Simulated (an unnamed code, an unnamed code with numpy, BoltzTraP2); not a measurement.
# Band extrema and thermoelectric coefficients of CrAgO2, part 4 of 4

How do electrons and holes move in CrAgO2? Find the band edges, their curvature and the transport coefficients against doping.

unnamed code; DFT PBEsol+U, scalar-relativistic, plane waves, PAW.

So far. Step 5 (Bands over the whole zone): No band crosses the Fermi level on this path. Step 8 (Effective masses): The refined gap is 1.614 eV, 7 meV under the value on the ground-state mesh, which misses an extremum.

## 10. The same bands in BoltzTraP2

A public code on the same bands checks the own sums.

This step: DFT PBEsol+U, scalar-relativistic, plane waves, PAW; rigid bands, constant relaxation time (BoltzTraP2 26.3.1).

The run is started by

```bash
$ btp2 -vv -n 2 interpolate -m 5 -e -0.2 -E 0.2 boltztrap.boltztrap
$ btp2 -vv -n 2 integrate interpolation.bt2 250:800:250
```

Numbers of over 12 decimals in the logs are rounded to 6 here.

What it wrote:

```text
[... loader messages cut ...]
INFO    │ successfully loaded a VASP calculation
INFO    │ Fermi energy: 0.473439
INFO    │ Number of independent second-order linear response tensors: 2
INFO    │ Nvalence (before BANDANA) = 45.0
INFO    │ BANDANA output
INFO    │ 12 0.238864 0.274784 True
INFO    │ 13 0.253242 0.283369 True
INFO    │ 14 0.268160 0.314487 True
INFO    │ 15 0.281495 0.323398 True
INFO    │ 16 0.296692 0.336555 True
INFO    │ 17 0.314111 0.356426 True
INFO    │ 18 0.319021 0.365387 True
INFO    │ 19 0.340453 0.373946 True
INFO    │ 20 0.352922 0.384049 True
INFO    │ 21 0.379374 0.404119 True
INFO    │ 22 0.379374 0.420519 True
INFO    │ 23 0.389138 0.443663 True
INFO    │ 24 0.503394 0.561403 True
INFO    │ 25 0.551456 0.583007 True
INFO    │ 26 0.572616 0.669092 True
INFO    │ 27 0.623892 0.796507 True
[...]
INFO    │ 53 0.366131 0.432083 True
INFO    │ 54 0.503447 0.597030 True
INFO    │ 55 0.578221 0.608677 True
INFO    │ 56 0.585981 0.616491 True
INFO    │ 57 0.606307 0.628926 True
INFO    │ 58 0.623312 0.649392 True
INFO    │ 59 0.634888 0.675077 True
INFO    │ 60 0.645949 0.807347 True
INFO    │ Nvalence (after BANDANA chops off low and high lying bands) = 21.0
INFO    │ there are 580 irreducible k points in the input
INFO    │ 2900 irreducible k points have been requested
INFO    │ 12 unique rotations
INFO    │ 34800 total k points in the sphere
INFO    │ 3049 irreducible k points
```

It took 12 s on 2 threads of AMD EPYC 9R45, shared host; peak memory 2.6 GiB; 16 s of CPU time.

Resolved: 1.6 or more steps of the interpolation mesh to the thermal or Fermi wavevector, and some 400 points in the thermal shell; interpolated between the rows of .condtens and .halltens to the stated doping; y agrees with x. Transport, by row:

```
T (K)  doping (cm^-3, + holes)  mu - E_VBM (eV)  S x (uV/K)  S z (uV/K)  sigma/tau x (1/(Ω m s))  sigma/tau z (1/(Ω m s))  kappa_e/tau x (W/(m K s))  kappa_e/tau z (W/(m K s))  R_H xyz, B along z (cm³/C)  resolved by the mesh
  250                 -1.00e21            1.818         -43       -44.2                  3.29e19                  4.78e19                    1.85e14                    2.80e14                    -0.00587                   yes
  250                 -3.00e20            1.706         -88       -91.1                  1.07e19                  1.52e19                    5.73e13                    8.18e13                     -0.0196                   yes
  250                 -1.00e20            1.652      -154.6      -160.6                  3.69e18                  5.03e18                    1.84e13                    2.55e13                     -0.0574                    no
  250                 -3.00e19            1.614      -245.6        -253                  1.13e18                  1.50e18                    5.34e12                    7.25e12                      -0.188                    no
  250                 -1.00e19            1.586      -336.1      -344.4                  3.78e17                  4.97e17                    1.76e12                    2.36e12                       -0.56                    no
  250                 -1.00e18            1.535      -532.6      -541.3                  3.79e16                  4.95e16                    1.75e11                    2.34e11                       -5.59                    no
  250                  1.00e18           0.1298       690.5       685.4                  1.42e16                  1.06e16                    5.55e10                    3.85e10                         2.9                   yes
  250                  1.00e19             0.08       492.1       487.1                  1.42e17                  1.06e17                    5.59e11                    3.87e11                        0.29                   yes
  250                  3.00e19           0.0558       397.5       392.4                  4.26e17                  3.19e17                    1.69e12                    1.17e12                      0.0961                   yes
  250                  1.00e20           0.0278       294.1       288.8                  1.42e18                  1.06e18                    5.75e12                    3.97e12                      0.0283                   yes
  250                  3.00e20          -0.0017       201.2       195.2                  4.26e18                  3.16e18                    1.82e13                    1.25e13                     0.00892                   yes
  250                  1.00e21          -0.0497       107.7        99.6                  1.41e19                  1.01e19                    7.01e13                    4.65e13                     0.00203                   yes
  500                 -1.00e21            1.809       -83.5       -84.4                  3.16e19                  4.66e19                    3.48e14                    5.05e14                    -0.00598                   yes
  500                 -3.00e20            1.689      -152.8      -156.7                  1.03e19                  1.48e19                    1.03e14                    1.47e14                     -0.0198                   yes
  500                 -1.00e20            1.619      -234.9      -240.3                  3.52e18                  4.96e18                    3.32e13                    4.70e13                     -0.0586                   yes
  500                 -3.00e19            1.559      -333.7      -339.8                  1.07e18                  1.49e18                    9.84e12                    1.38e13                      -0.194                   yes
  500                 -1.00e19            1.509      -426.9      -433.3                  3.57e17                  4.97e17                    3.26e12                    4.59e12                      -0.581                   yes
  500                 -1.00e18            1.409      -624.6      -631.1                  3.58e16                  4.97e16                    3.25e11                    4.56e11                        -5.8                   yes
  500                  1.00e18           0.2901       757.9       741.7                  1.42e16                  9.88e15                    1.13e11                    6.04e10                        1.71                   yes
  500                  1.00e19           0.1907       559.6       543.3                  1.43e17                  9.88e16                    1.13e12                    6.06e11                       0.171                   yes
  500                  3.00e19           0.1429         465       448.6                  4.28e17                  2.96e17                    3.41e12                    1.82e12                      0.0564                   yes
  500                  1.00e20           0.0892       361.5       344.8                  1.43e18                  9.84e17                    1.15e13                    6.11e12                      0.0164                   yes
  500                  3.00e20           0.0366       267.6         250                  4.28e18                  2.92e18                    3.53e13                    1.86e13                       0.005                   yes
  500                  1.00e21          -0.0346       167.3       146.2                  1.43e19                  9.38e18                    1.27e14                    6.41e13                     9.57e-4                   yes
  750                 -1.00e21            1.793      -120.4      -119.5                  3.06e19                  4.48e19                    4.89e14                    6.83e14                    -0.00599                   yes
  750                 -3.00e20            1.659      -200.8        -203                  9.82e18                  1.42e19                    1.44e14                    2.02e14                     -0.0199                   yes
  750                 -1.00e20            1.571      -287.7      -291.1                  3.35e18                  4.80e18                    4.73e13                    6.61e13                     -0.0593                   yes
  750                 -3.00e19            1.486      -388.6      -392.4                  1.01e18                  1.45e18                    1.41e13                    1.97e13                      -0.197                   yes
  750                 -1.00e19            1.413      -482.4      -486.4                  3.38e17                  4.83e17                    4.69e12                    6.55e12                      -0.591                   yes
  750                 -1.00e18            1.264      -680.4      -684.4                  3.39e16                  4.83e16                    4.67e11                    6.52e11                       -5.91                   yes
  750                  1.00e18           0.4624       796.4       767.4                  1.45e16                  9.04e15                    1.72e11                    7.03e10                       0.681                   yes
  750                  1.00e19           0.3134       598.2       569.1                  1.45e17                  9.04e16                    1.73e12                    7.11e11                      0.0675                   yes
  750                  3.00e19           0.2419       503.5       474.4                  4.35e17                  2.71e17                    5.22e12                    2.14e12                      0.0221                   yes
  750                  1.00e20           0.1623       399.9       370.4                  1.45e18                  8.99e17                    1.75e13                    7.16e12                     0.00621                   yes
  750                  3.00e20           0.0863       305.6       275.1                  4.36e18                  2.67e18                    5.34e13                    2.17e13                     0.00167                   yes
  750                  1.00e21            -0.01       203.4       169.2                  1.46e19                  8.52e18                    1.89e14                    7.44e13                     5.66e-5                   yes
```

## 11. Results

```json
{
 "gap": "1.614 eV, indirect",
 "valence-band maximum": "k = (-0.79, -0.5, -0.21)",
 "conduction-band minimum": "k = (0.09, 0.41, 0.41)",
 "electron masses (mₑ)": "0.526, 0.625, 1.02",
 "electron valleys": "6",
 "hole valleys": "6",
 "hole masses along [100], from the top branch down (mₑ)": "3.04",
 "hole masses along [001], from the top branch down (mₑ)": "2.14",
 "Seebeck coefficient at 300 K, n-type 1e19 cm⁻³ (x, y, z)": "-360, -360, -368 µV/K",
 "Seebeck coefficient at 300 K, p-type 1e19 cm⁻³ (x, y, z)": "510, 510, 503 µV/K"
}
```

In words: CrAgO2 has an indirect gap of 1.61 eV at this level, from k = (-0.79, -0.5, -0.21) to k = (0.09, 0.41, 0.41), with conductivity masses of 0.67 mₑ (from the curvature) for electrons and 2.2 mₑ (thermal average) for holes. The conduction valley is anisotropic: its heaviest mass is 1.9 times its lightest. A second conduction valley lies only 0.012 eV higher, about kT at 300 K or less and within the error of the functional, so it shares the electrons and the place of the minimum is not settled. At 1e20 cm⁻³ and 300 K the power factor over τ is about equal for electrons and holes. Between 1e17 and 1e18 cm⁻³ the Seebeck coefficient of holes falls by 198 µV/K, the (k/e) ln 10 = 198 µV/K a decade of a non-degenerate gas. At 300 K and 1e18 cm⁻³ the holes give a Lorenz number of 1.54e-8 V²/K², against 1.86e-8 for one parabolic band: bands that are flat along one direction or narrow against kT pull it down (1.49e-8 in two dimensions). Semilocal functionals usually give gaps that are too small, and light masses that are too light along with them. Spin–orbit coupling is left out, which can shift and split bands of the heavier elements. The magnetic state is the one reached from the typed moments and may not be the lowest. The cell carries a net moment that comes from the starting order; the ground state may order otherwise, with other bands. Heavy hole masses rest on level differences of a few meV, which the changing plane-wave count disturbs at this cutoff; they can be off by a quarter. With a net moment the two band edges can belong to opposite spins, so this gap need not be an optical one.

[Launcher and loader lines and one remark on files are left out of these logs.]

[Logs are printed without paths, hosts, clocks, repeated set-up lines and the standing remarks that a program may print on its own settings, such as how far it seeks lower states.]

[Hosts, paths, dates, database ids (printed as entryN), source tags and the programs' standing remarks are cut or masked in the printed files.]
